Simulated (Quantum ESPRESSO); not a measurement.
# Monolayer H-MoS2: surface electronic structure, part 6 of 10

How far below the vacuum do the levels of monolayer H-MoS2 lie, and where along the normal do they sit?

What experiments report for this system:
- Band energy, valence band maximum at K above that at Gamma: 0.16 eV (scanning tunnelling spectroscopy; monolayer grown on HOPG; 77 K; Difference of STS thresholds assigned to K and Gamma; monolayer on graphite). “Determination of band alignment in the single-layer MoS2/WSe2 heterojunction”, 2015, pmc:4518320.
- Spin–orbit splitting, valence band splitting at K: 144 meV (ARPES, EDC fit, hv=31 eV; MBE-grown epitaxial monolayer islands on graphene/Ir(111); 20 K; From a fit to the energy distribution curve at K; supported on graphene/Ir(111)). “Narrow photoluminescence peak of epitaxial MoS2 on graphene/Ir(111)”, 2018, arxiv:1809.01886.
- Work function, bare monolayer, from secondary electron cutoff: 4.5 eV (UPS secondary electron cutoff; CVD monolayer on sapphire, annealed in vacuum; CVD monolayer on sapphire, annealed at 300 °C; work function depends on doping and residual contamination). “Type‐I Energy Level Alignment at the PTCDA—Monolayer MoS2 Interface Promotes Resonance Energy Transfer and Luminescence Enhancement”, 2021, pmc:8224443.

Quantum ESPRESSO 7.5; DFT, PBE, plane waves, ultrasoft GBRV pseudopotentials, scalar-relativistic (the session's first sound run).

So far. Step 2 (The crystal that the slab is cut from: self-consistent …): At this level the gap is 0.96 eV on the k-mesh of the self-consistent run, which can miss the band edges.

### 8. Projected DOS and spectra

projwfc.x splits the states by atom and shell, which the spectra need, since each shell has its own cross section.

Input file projwfc.in:

```
&projwfc
  prefix = 'pes'
  outdir = './tmp'
  filpdos = 'pes'
  ngauss = 0
  degauss = 0.00882
  DeltaE = 0.05
  Emin = -29.75
  Emax = 12.25
/
```

On the command line:

```console
OMP_NUM_THREADS=1 mpirun -n 8 projwfc.x -in projwfc.in > projwfc.out
```

Output:

```text
[banner, memory and clock lines left out]
Program PROJWFC v.7.5 starts

          URL

     ./tmp/pes.save/

     IMPORTANT: XC functional enforced from input :
     Exchange-correlation= PBE
                           (   1   4   3   4   0   0   0)
     Any further DFT definition will be discarded
     Please, verify this is what you really want

     negative rho (up, down):  2.467E-03 0.000E+00

     Gaussian broadening (read from input): ngauss,degauss=   0    0.008820

     Calling projwave ....
     one sub-group per band group will be used

     linear algebra parallelized on   4 procs

  Problem Sizes
  natomwfc =           21
  nx       =           11
  nbnd     =           21
  nkstot   =           19
  npwx     =          579
  nkb      =           54

     Atomic states used for projection
     (read from pseudopotential files):

     state #   1: atom   1 (S  ), wfc  1 (l=0 m= 1)
     state #   2: atom   1 (S  ), wfc  2 (l=1 m= 1)
     state #   3: atom   1 (S  ), wfc  2 (l=1 m= 2)
     state #   4: atom   1 (S  ), wfc  2 (l=1 m= 3)
     state #   5: atom   2 (Mo ), wfc  1 (l=0 m= 1)
     state #   6: atom   2 (Mo ), wfc  2 (l=1 m= 1)
     state #   7: atom   2 (Mo ), wfc  2 (l=1 m= 2)
     state #   8: atom   2 (Mo ), wfc  2 (l=1 m= 3)
     state #   9: atom   2 (Mo ), wfc  3 (l=2 m= 1)
     state #  10: atom   2 (Mo ), wfc  3 (l=2 m= 2)
     state #  11: atom   2 (Mo ), wfc  3 (l=2 m= 3)
     state #  12: atom   2 (Mo ), wfc  3 (l=2 m= 4)
     state #  13: atom   2 (Mo ), wfc  3 (l=2 m= 5)
     state #  14: atom   2 (Mo ), wfc  4 (l=0 m= 1)
     state #  15: atom   2 (Mo ), wfc  5 (l=1 m= 1)
     state #  16: atom   2 (Mo ), wfc  5 (l=1 m= 2)
     state #  17: atom   2 (Mo ), wfc  5 (l=1 m= 3)
     state #  18: atom   3 (S  ), wfc  1 (l=0 m= 1)
     state #  19: atom   3 (S  ), wfc  2 (l=1 m= 1)
     state #  20: atom   3 (S  ), wfc  2 (l=1 m= 2)
     state #  21: atom   3 (S  ), wfc  2 (l=1 m= 3)

 k =   0.0000000000  0.0000000000  0.0000000000
==== e(   1) =   -61.19376 eV ====
     psi = 0.961*[#   5]+0.015*[#  14]+0.010*[#   2]+0.010*[#  19]+0.002*[#   9]
          +0.001*[#   1]+0.001*[#  18]
    |psi|^2 = 1.000
==== e(   2) =   -35.34609 eV ====
     psi = 0.973*[#   6]+0.010*[#  15]+0.004*[#   1]+0.004*[#   2]+0.004*[#  18]
          +0.004*[#  19]
    |psi|^2 = 1.000
==== e(   3) =   -35.10564 eV ====
     psi = 0.486*[#   7]+0.486*[#   8]+0.013*[#  16]+0.013*[#  17]
    |psi|^2 = 1.000
==== e(   4) =   -35.10564 eV ====
     psi = 0.486*[#   7]+0.486*[#   8]+0.013*[#  16]+0.013*[#  17]
    |psi|^2 = 1.000
==== e(   5) =   -14.50915 eV ====
     psi = 0.402*[#  14]+0.283*[#   1]+0.283*[#  18]+0.018*[#   5]+0.006*[#   2]
          +0.006*[#  19]+0.002*[#   9]
    |psi|^2 = 0.999
==== e(   6) =   -13.19905 eV ====
     psi = 0.404*[#  15]+0.287*[#   1]+0.287*[#  18]+0.019*[#   6]
    |psi|^2 = 0.999
==== e(   7) =    -6.02254 eV ====
     psi = 0.306*[#   9]+0.274*[#   2]+0.274*[#  19]+0.039*[#  14]+0.037*[#   1]
          +0.037*[#  18]+0.019*[#   5]
    |psi|^2 = 0.985
==== e(   8) =    -2.90891 eV ====
     psi = 0.334*[#  12]+0.334*[#  13]+0.080*[#   3]+0.080*[#   4]+0.080*[#  20]
          +0.080*[#  21]
    |psi|^2 = 0.989
==== e(   9) =    -2.90891 eV ====
     psi = 0.334*[#  12]+0.334*[#  13]+0.080*[#   3]+0.080*[#   4]+0.080*[#  20]
          +0.080*[#  21]
    |psi|^2 = 0.989
==== e(  10) =    -2.19181 eV ====
     psi = 0.486*[#   2]+0.485*[#  19]+0.014*[#  15]+0.007*[#   6]
    |psi|^2 = 0.994
==== e(  11) =    -1.78386 eV ====
     psi = 0.283*[#  10]+0.283*[#  11]+0.105*[#   3]+0.105*[#   4]+0.105*[#  20]
          +0.105*[#  21]
    |psi|^2 = 0.986
==== e(  12) =    -1.78386 eV ====
     psi = 0.283*[#  10]+0.283*[#  11]+0.105*[#   3]+0.105*[#   4]+0.105*[#  20]
          +0.105*[#  21]
    |psi|^2 = 0.986
==== e(  13) =    -0.41711 eV ====
     psi = 0.628*[#   9]+0.166*[#   2]+0.166*[#  19]+0.006*[#   1]+0.006*[#  18]
          +0.002*[#   5]
    |psi|^2 = 0.975
==== e(  14) =     2.50812 eV ====
     psi = 0.201*[#  10]+0.201*[#  11]+0.141*[#   3]+0.141*[#   4]+0.141*[#  20]
          +0.141*[#  21]
    |psi|^2 = 0.966
==== e(  15) =     2.50812 eV ====
     psi = 0.201*[#  10]+0.201*[#  11]+0.141*[#   3]+0.141*[#   4]+0.141*[#  20]
          +0.141*[#  21]
    |psi|^2 = 0.966
==== e(  16) =     2.74635 eV ====
     psi = 0.165*[#  20]+0.165*[#  21]+0.165*[#   3]+0.165*[#   4]+0.156*[#  12]
          +0.156*[#  13]+0.008*[#  16]+0.008*[#  17]
    |psi|^2 = 0.989
[...]
psi = 0.165*[#  20]+0.165*[#  21]+0.165*[#   3]+0.165*[#   4]+0.156*[#  12]
          +0.156*[#  13]+0.008*[#  16]+0.008*[#  17]
[...]
psi = 0.033*[#  14]+0.011*[#   1]+0.011*[#  18]+0.010*[#   9]+0.002*[#   2]
          +0.002*[#  19]
[...]
psi = 0.078*[#  15]+0.025*[#   1]+0.025*[#  18]
[...]
psi = 0.208*[#  14]+0.067*[#   1]+0.067*[#  18]+0.018*[#   9]+0.016*[#   2]
          +0.016*[#  19]
[...]
psi = 0.212*[#  14]+0.062*[#   1]+0.062*[#  18]+0.014*[#   2]+0.014*[#  19]

[...]
k =   0.0000000000  0.0962250448  0.0000000000
[...]
+0.006*[#  14]+0.001*[#   9]
[...]
+0.004*[#  19]
[...]
psi = 0.486*[#   7]+0.486*[#   8]+0.012*[#  16]+0.012*[#  17]
[...]
+0.020*[#   5]+0.006*[#   2]+0.006*[#  19]+0.002*[#   9]+0.001*[#   3]
          +0.001*[#   4]+0.001*[#  20]+0.001*[#  21]
[...]
+0.004*[#  11]
[...]
+0.035*[#  18]+0.017*[#   5]+0.003*[#  12]+0.003*[#  13]+0.001*[#   3]
          +0.001*[#   4]+0.001*[#  16]+0.001*[#  17]+0.001*[#  20]+0.001*[#  21]

[...]
+0.082*[#  21]+0.016*[#  14]+0.006*[#   1]+0.006*[#  18]+0.002*[#  16]
          +0.002*[#  17]+0.001*[#   2]+0.001*[#  19]
[...]
+0.084*[#  21]+0.004*[#  16]+0.004*[#  17]
[...]
+0.040*[#   4]+0.040*[#  20]+0.040*[#  21]+0.020*[#  15]+0.002*[#   6]

[...]
+0.107*[#  21]
[...]
+0.081*[#   4]+0.081*[#  20]+0.081*[#  21]+0.005*[#   6]
[...]
+0.007*[#   1]+0.007*[#  18]+0.006*[#  16]+0.006*[#  17]+0.003*[#   3]
          +0.003*[#   4]+0.003*[#  20]+0.003*[#  21]
[...]
+0.115*[#  21]+0.018*[#   1]+0.018*[#  18]+0.009*[#  15]+0.005*[#   2]
          +0.004*[#  19]
[...]
+0.146*[#   4]+0.013*[#   9]+0.010*[#   2]+0.010*[#  19]+0.009*[#  14]
[...]
k =   0.0000000000  0.2886751345  0.0000000000
[...]
+0.001*[#   1]+0.001*[#  18]+0.001*[#   9]
[...]
+0.002*[#   4]+0.002*[#  19]+0.002*[#  20]+0.002*[#  21]
[...]
+0.001*[#   4]+0.001*[#  20]+0.001*[#  21]
[...]
+0.004*[#  21]+0.003*[#   9]
[...]
+0.003*[#   7]+0.003*[#   8]
[...]
+0.123*[#  21]+0.021*[#  16]+0.021*[#  17]
[...]
+0.006*[#  11]+0.005*[#  15]
[...]
+0.011*[#  18]+0.010*[#  16]+0.010*[#  17]+0.008*[#  14]
[...]
+0.007*[#  18]+0.005*[#  14]+0.002*[#  16]+0.002*[#  17]
[...]
+0.113*[#  21]+0.006*[#  16]+0.006*[#  17]
[...]
+0.002*[#   5]+0.002*[#  20]+0.002*[#  21]
[...]
psi = 0.061*[#  15]+0.009*[#  18]+0.006*[#   1]
[...]
k =   0.0000000000  0.3849001793  0.0000000000
[...]
+0.003*[#  16]+0.003*[#  17]+0.002*[#   1]+0.002*[#  18]
[...]
+0.002*[#   1]+0.002*[#  18]+0.001*[#   2]+0.001*[#  19]
[...]
+0.003*[#  21]+0.003*[#   9]
[...]
+0.004*[#   1]+0.004*[#  18]+0.003*[#  16]+0.003*[#  17]
[...]
k =   0.0000000000  0.4811252242  0.0000000000
[...]
+0.006*[#  17]+0.002*[#   1]+0.002*[#  18]+0.001*[#  14]
[...]
+0.004*[#  16]+0.004*[#  17]+0.003*[#   1]+0.003*[#  18]
[...]
+0.003*[#  20]+0.003*[#  21]+0.002*[#  10]+0.002*[#  11]
[...]
k =   0.0000000000 -0.5773502690  0.0000000000
[...]
+0.007*[#  17]+0.004*[#  14]+0.003*[#   1]+0.003*[#  18]
[...]
k =   0.0833333333  0.1443375673  0.0000000000
[...]
psi = 0.487*[#   7]+0.487*[#   8]+0.011*[#  16]+0.011*[#  17]
[...]
+0.057*[#   4]+0.057*[#  20]+0.057*[#  21]+0.030*[#  15]
[...]
+0.094*[#   4]+0.008*[#  16]+0.008*[#  17]+0.003*[#   9]
[...]
+0.089*[#  21]+0.049*[#  10]+0.049*[#  11]+0.007*[#   6]
[...]
k =   0.0833333333  0.2405626121  0.0000000000
[...]
k =   0.0833333333  0.3367876569  0.0000000000
[...]
k =   0.0833333333  0.4330127018  0.0000000000
[...]
k =   0.0833333333  0.5292377466  0.0000000000
[...]
k =   0.1666666667  0.2886751345  0.0000000000
[...]
k =   0.1666666667  0.3849001793  0.0000000000
[...]
k =   0.1666666667  0.4811252242  0.0000000000
[...]
k =   0.1666666667  0.5773502690  0.0000000000
[...]
+0.015*[#  21]+0.010*[#  12]+0.010*[#  13]+0.006*[#   5]
[...]
k =   0.2500000000  0.4330127018  0.0000000000
[...]
+0.003*[#   4]+0.003*[#  20]+0.003*[#  21]
[...]
+0.002*[#  16]+0.002*[#  17]+0.002*[#  18]+0.002*[#  14]
[...]
+0.001*[#   1]+0.001*[#   2]+0.001*[#  18]+0.001*[#  19]
[...]
+0.003*[#  16]+0.003*[#  17]+0.001*[#   1]+0.001*[#  18]
[...]
+0.005*[#  16]+0.005*[#  17]+0.003*[#   1]+0.003*[#  18]
[...]
k =   0.2500000000  0.5292377466  0.0000000000
[...]
+0.004*[#  21]+0.002*[#  16]+0.002*[#  17]
[...]
+0.003*[#  18]+0.001*[#  12]+0.001*[#  13]
[...]
+0.002*[#   2]+0.002*[#  19]
[...]
+0.141*[#  21]+0.005*[#  15]+0.003*[#   1]+0.003*[#  18]
[...]
+0.001*[#   1]+0.001*[#  18]
[...]
+0.006*[#  18]+0.006*[#   6]
[...]
+0.016*[#  15]+0.003*[#   6]
[...]
+0.006*[#   2]+0.006*[#  19]
[...]
+0.002*[#  16]+0.002*[#  17]
[...]
+0.004*[#   3]+0.004*[#   4]+0.004*[#  20]+0.004*[#  21]
[...]
+0.006*[#   2]+0.006*[#  19]+0.003*[#   9]+0.002*[#   1]+0.002*[#  18]

[...]
+0.016*[#  20]+0.016*[#  21]+0.010*[#   5]+0.010*[#  12]+0.010*[#  13]
          +0.004*[#   2]+0.004*[#  19]+0.003*[#   1]+0.003*[#  18]+0.003*[#   9]

[...]
+0.009*[#   2]+0.009*[#  19]+0.007*[#  12]+0.007*[#  13]+0.003*[#   3]
          +0.003*[#   4]+0.003*[#  20]+0.003*[#  21]+0.002*[#   9]
[...]
k =   0.3333333333  0.5773502690  0.0000000000
[...]
+0.004*[#  18]+0.002*[#  12]+0.002*[#  13]
[...]
+0.003*[#  21]+0.002*[#  12]+0.002*[#  13]
[...]
+0.004*[#  21]
[...]
+0.040*[#  13]+0.007*[#   2]+0.007*[#  19]+0.006*[#   7]+0.006*[#   8]

[...]
+0.002*[#  19]
[...]
+0.138*[#  21]
[...]
+0.122*[#  14]+0.005*[#   5]
[...]
+0.086*[#  17]+0.061*[#  12]+0.061*[#  13]+0.006*[#   7]+0.006*[#   8]

[...]
+0.059*[#  18]+0.011*[#  16]+0.011*[#  17]+0.005*[#   7]+0.005*[#   8]

[...]
+0.009*[#   6]
[...]
+0.043*[#  18]
[...]
psi = 0.384*[#  12]+0.384*[#  13]+0.051*[#   3]+0.051*[#   4]+0.051*[#  20]
          +0.051*[#  21]+0.012*[#  16]+0.012*[#  17]
[...]
==== e(  14) =     1.44723 eV ====
     psi = 0.804*[#   9]+0.054*[#  14]+0.030*[#   3]+0.030*[#   4]+0.030*[#  20]
          +0.030*[#  21]
    |psi|^2 = 0.980
==== e(  15) =     2.70415 eV ====
     psi = 0.243*[#  10]+0.243*[#  11]+0.105*[#   3]+0.105*[#   4]+0.105*[#  20]
          +0.105*[#  21]
    |psi|^2 = 0.904
==== e(  16) =     3.28792 eV ====
     psi = 0.321*[#  12]+0.321*[#  13]+0.154*[#   2]+0.154*[#  19]+0.009*[#   1]
          +0.009*[#  18]+0.006*[#  16]+0.006*[#  17]
    |psi|^2 = 0.980
==== e(  17) =     4.67961 eV ====
     psi = 0.280*[#  10]+0.280*[#  11]+0.169*[#   2]+0.169*[#  19]+0.048*[#   1]
          +0.048*[#  18]
    |psi|^2 = 0.993
==== e(  18) =     6.96465 eV ====
     psi = 0.178*[#  16]+0.178*[#  17]+0.031*[#  12]+0.031*[#  13]+0.014*[#   3]
          +0.014*[#   4]+0.014*[#  20]+0.014*[#  21]
    |psi|^2 = 0.477
==== e(  19) =     7.25406 eV ====
     psi = 0.334*[#  14]+0.026*[#   3]+0.026*[#   4]+0.026*[#  20]+0.026*[#  21]
          +0.016*[#   5]+0.009*[#   9]
    |psi|^2 = 0.463
==== e(  20) =     9.25279 eV ====
     psi = 0.001*[#  15]
    |psi|^2 = 0.001
==== e(  21) =    10.13146 eV ====
     psi = 0.217*[#  16]+0.217*[#  17]+0.021*[#   1]+0.021*[#  18]+0.014*[#  12]
          +0.014*[#  13]+0.013*[#   2]+0.013*[#  19]+0.002*[#   7]+0.002*[#   8]

    |psi|^2 = 0.532

Lowdin Charges:

     Atom #   1: total charge =   5.6823, s =  1.5635,
     Atom #   1: total charge =   5.6823, p =  4.1188, pz=  1.5074, px=  1.3057, py=  1.3057,
     Atom #   1: total charge =   5.6823, d =  0.0000, dz2=  0.0000, dxz=  0.0000, dyz=  0.0000, dx2-y2=  0.0000, dxy=  0.0000,
     Atom #   2: total charge =  14.4953, s =  2.3385,
     Atom #   2: total charge =  14.4953, p =  7.1693, pz=  2.3940, px=  2.3876, py=  2.3876,
     Atom #   2: total charge =  14.4953, d =  4.9875, dz2=  1.1050, dxz=  0.9285, dyz=  0.9285, dx2-y2=  1.0127, dxy=  1.0127,
     Atom #   3: total charge =   5.6823, s =  1.5634,
     Atom #   3: total charge =   5.6823, p =  4.1188, pz=  1.5074, px=  1.3057, py=  1.3057,
     Atom #   3: total charge =   5.6823, d =  0.0000, dz2=  0.0000, dxz=  0.0000, dyz=  0.0000, dx2-y2=  0.0000, dxy=  0.0000,
     Spilling Parameter:   0.0054
```

Run time: 1.2 s. Hardware: 8 MPI ranks of Arm Neoverse N1, shared host; 8.7 s of CPU time.

Numbers from this step:

```
gap from the DOS mesh                          : 1.782 eV
share of occupied states in no projected shell : 0.0077 of the occupied states in the window
```

The DOS has structure finer than the step of the table below, so its rows give means over 1 eV, whole bins alone (the curve runs from -15.9 to 6.16 eV). Peaks (eV: height): total -12.1: 5.04, -3.8: 4.94, -3.2: 5.28, 2.7: 5; S 3p -5.0: 2.64, -3.8: 2.87, -3.2: 3.12, -1.7: 2.66; Mo 4d -3.2: 1.72, -0.7: 1.95, 2.3: 3.15, 2.7: 3.01; S 3s -12.1: 3.77; Mo 5p -12.5: 0.674, -12.2: 0.662, -3.8: 0.214, -3.2: 0.250.

DOS against E, zero at the valence-band maximum; means over each step; values in states/eV/cell:

```csv
E (eV),total,S 3p,Mo 4d,S 3s,Mo 5p,Mo 5s
-15,1.5e-5,0,0,8.7e-6,0,6.4e-6
-14,0.342,0.00660,0.00315,0.185,0.0524,0.0941
-13,1.24,0.0211,0.0473,0.750,0.331,0.0864
-12,2.42,0.0303,0.285,1.79,0.290,0.0282
-11,0,0,0,0,0,0
-10,0,0,0,0,0,0
-9,0,0,0,0,0,0
-8,0,0,0,0,0,0
-7,0,0,0,0,0,0
-6,0.492,0.299,0.112,0.0115,0.0267,0.0382
-5,2.47,1.50,0.746,0.0465,0.0892,0.0728
-4,2.35,1.36,0.616,0.173,0.0951,0.0795
-3,2.58,1.47,0.929,0.0401,0.102,0.0150
-2,2.83,1.82,0.801,0.0704,0.107,0.0125
-1,2.47,1.40,0.908,0.0391,0.0794,0.00791
0,0.807,0.232,0.531,0.00663,0.0217,0.00459
1,1.2e-4,1.5e-5,9.6e-5,0,0,6.4e-6
2,2.29,0.713,1.46,0.0182,0.0120,0.0183
3,3.42,1.16,1.97,0.0922,0.0416,0.0186
4,1.79,0.785,0.840,0.0635,0.0138,1.5e-4
5,0.749,0.189,0.258,0.0435,0.00762,0.00239
```

This run's widths, added to any smearing of the DOS itself: Gaussian 0.15 eV, Lorentzian 0.05 eV plus 0.05 an eV of depth. Table of intensity by binding energy, zero at the valence-band maximum; values in % of the maximum within 13 eV:

```
binding energy (eV)  21.2 eV  100 eV  1486.7 eV  5950 eV  8047.8 eV
                 -1    0.983   0.952       1.04    0.435      0.366
                  0     24.6    10.5       21.6     6.95       5.22
                  1     61.8    72.0       60.0     20.2       15.6
                  2     70.3    81.3       70.2     25.3       20.2
                  3     74.7    74.0       71.6     24.5       19.1
                  4     60.3    75.8       68.2     31.2       27.2
                  5     63.4    70.2       62.8     23.2       18.9
                  6     9.88    12.7       10.7     4.69       4.10
                  7     1.59    2.23       2.23     1.26       1.16
                  8    0.727    1.41       1.66     1.23       1.18
                  9    0.432    1.46       2.00     1.75       1.73
                 10    0.289    2.32       3.50     3.35       3.33
                 11    0.209    6.56       10.4     10.3       10.3
                 12        -    54.0       87.6     86.9       86.9
                 13        -    27.5       43.1     45.1       45.5
                 14        -    9.51       14.8     16.3       16.7
                 15        -    2.34       3.62     3.82       3.88
```

Maxima picked by a test of local sharpness, so broad peaks and shoulders can be missing; peaks within 0.45 eV of a curve's cut are left out. Valence peaks, by row:

| photon energy (eV) | binding energy (eV) | height (% of the maximum within 13 eV) | main shell | its share (%) |
| --- | --- | --- | --- | --- |
| 21.2 | 5.116 | 68.03 | Mo 4d | 70.59 |
| 21.2 | 3.866 | 69.57 | Mo 4d | 66.93 |
| 21.2 | 3.166 | 91.27 | Mo 4d | 72.15 |
| 21.2 | 1.916 | 73.99 | Mo 4d | 66.03 |
| 21.2 | 0.7656 | 100 | Mo 4d | 87.32 |
| 100 | 12.22 | 62 | S 3s | 94.69 |
| 100 | 5.066 | 74.04 | S 3p | 89.31 |
| 100 | 3.866 | 91.1 | S 3p | 83.25 |
| 100 | 3.216 | 94.63 | S 3p | 88.65 |
| 100 | 1.716 | 100 | S 3p | 91.32 |
| 100 | 1.016 | 74.14 | S 3p | 92.34 |
| 1487 | 12.22 | 100 | S 3s | 86.8 |
| 1487 | 5.116 | 67.27 | Mo 4d | 59.09 |
| 1487 | 3.866 | 80.83 | Mo 4d | 47.67 |
| 1487 | 3.166 | 88.91 | Mo 4d | 61.28 |
| 1487 | 1.866 | 75.2 | Mo 4d | 51.97 |
| 1487 | 0.7656 | 89.68 | Mo 4d | 80.54 |
| 5950 | 12.22 | 100 | S 3s | 93.96 |
| 5950 | 5.116 | 25.01 | Mo 4d | 47.69 |
| 5950 | 3.816 | 38.49 | S 3s | 38.95 |
| 5950 | 3.216 | 31.76 | Mo 4d | 51 |
| 5950 | 1.866 | 27.62 | Mo 4d | 42.47 |
| 5950 | 0.7656 | 29.48 | Mo 4d | 73.52 |
| 8048 | 12.22 | 100 | S 3s | 94.73 |
| 8048 | 5.116 | 20.4 | Mo 4d | 42.13 |
| 8048 | 3.816 | 34.09 | S 3s | 44.35 |
| 8048 | 3.216 | 25.23 | Mo 4d | 46.24 |
| 8048 | 1.816 | 22.2 | Mo 4d | 36.83 |
| 8048 | 0.7656 | 22.41 | Mo 4d | 69.67 |

(Part 6 of 10 ends here.)

[Logs are printed without paths, hosts, clocks, repeated set-up lines and the standing remarks that a program may print on its own settings, such as how far it seeks lower states.]

[Hosts, paths, dates, database ids (printed as entryN), source tags and the programs' standing remarks are cut or masked in the printed files.]

[Maps of the electrostatic potential energy from the unnamed code leave out the sawtooth potential of an applied field or a dipole correction, so their vacuum need not be flat; work functions include it.]
